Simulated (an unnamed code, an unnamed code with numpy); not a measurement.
## MgS: Seebeck coefficient, 600 K against p-type doping, fitted and tested on a withheld row

System: MgS, 1 Mg and 1 S in the cell, space group F-43m. Cell as run: a = 3.997, b = 3.997, c = 3.997 Å, angles 60.0, 60.0, 60.0°, 2 atoms. From the study “Band extrema and thermoelectric coefficients of MgS”.

Method: DFT PBEsol, scalar-relativistic, plane waves, norm-conserving pseudopotentials (unnamed code). Settings shared by all rows: cutoff 1142.88 eV. Semilocal functionals usually give gaps that are too small, and light masses that are too light along with them. Without spin–orbit coupling the valence top is threefold; the coupling would split off one band and change the heavy-hole masses.

Boltzmann transport in rigid bands with a constant relaxation time, without phonon drag. Mean of the diagonal.

Results; the value marked ? is withheld:

```
p-type doping (cm⁻³)  Seebeck coefficient, 600 K (μV/K)
            1.000e17                              998.8
            1.000e18                              800.4
            3.000e18                              705.7
            1.000e19                              602.1
            3.000e19                              507.5
            1.000e20                                  ?
            3.000e20                              311.4
            1.000e21                              213.4
```

Q: What Seebeck coefficient, 600 K should the row at p-type doping = 1.000e20 cm⁻³ hold? Fit a suitable law to the other rows.

**Law.** For a non-degenerate semiconductor the Seebeck coefficient moves by (k/e) ln 10 = 198 μV/K for each decade of carriers, a straight line in log10 n. Only rows with |S| over 200 μV/K (a picked bound, near the onset of degeneracy) and past any maximum of |S| are used. In symbols, S = c0 + c1 log10 n, with Seebeck coefficient, 600 K in μV/K.

**Fit.** Least squares on 7 rows: the means are 19.0616 for log10 n and 591.329 for the value; the sums about the means are Sxx = 11.656 and Sxy = -2293.13. So c1 = Sxy/Sxx = -196.733 and c0 = 591.329 − c1 × 19.0616 = 4341.37.

```
p-type doping (cm⁻³)  log10 n  computed     fit  computed − fit
            1.000e17       17     998.8  996.91            1.89
            1.000e18       18     800.4  800.18            0.22
            3.000e18   18.477     705.7  706.33           -0.63
            1.000e19       19     602.1  603.44           -1.34
            3.000e19   19.477     507.5  509.60           -2.10
            3.000e20   20.477     311.4  312.87           -1.47
            1.000e21       21     213.4  209.98            3.42
```

The slope is -197 μV/K a decade, 99 % of the non-degenerate 198.

**Prediction.** At p-type doping = 1.000e20 cm⁻³, log10 n = 20, so the law predicts 406.71 μV/K. The computed value is 404.4 μV/K, 2.31 below the prediction (0.6 % of it). The row lies between fitted rows, so this is an interpolation. The miss is about equal to the rms residual of the fit, 1.86.

Measured cost of this study's runs, whether or not they are used above (unnamed code, PBEsol, MgS, 2 atoms, cutoff 1142.9 eV), all on 4 threads of Intel Xeon at 2.50GHz (Skylake/Cascade Lake), shared host:

| run | k-mesh | dense mesh | runs | wall time |
| --- | --- | --- | --- | --- |
| SCF | 6×6×6 | – | 1 | 4 s |
| cell relaxation | 8×8×8 | – | 2 | 12 to 23 s each |
| SCF, dense-mesh levels and bands, from a saved state | 8×8×8 | 16×16×16 | 1 | 21 s |
| SCF and states at listed k-points, from a saved state | 8×8×8 | – | 1 | 18 s |

Each time is that of one step. Some steps read the files of earlier runs, which need not all be listed here.

[Launcher and loader lines and one remark on files are left out of these logs.]

[Logs are printed without paths, hosts, clocks, repeated set-up lines and the standing remarks that a program may print on its own settings, such as how far it seeks lower states.]

[Hosts, paths, dates, database ids (printed as entryN), source tags and the programs' standing remarks are cut or masked in the printed files.]
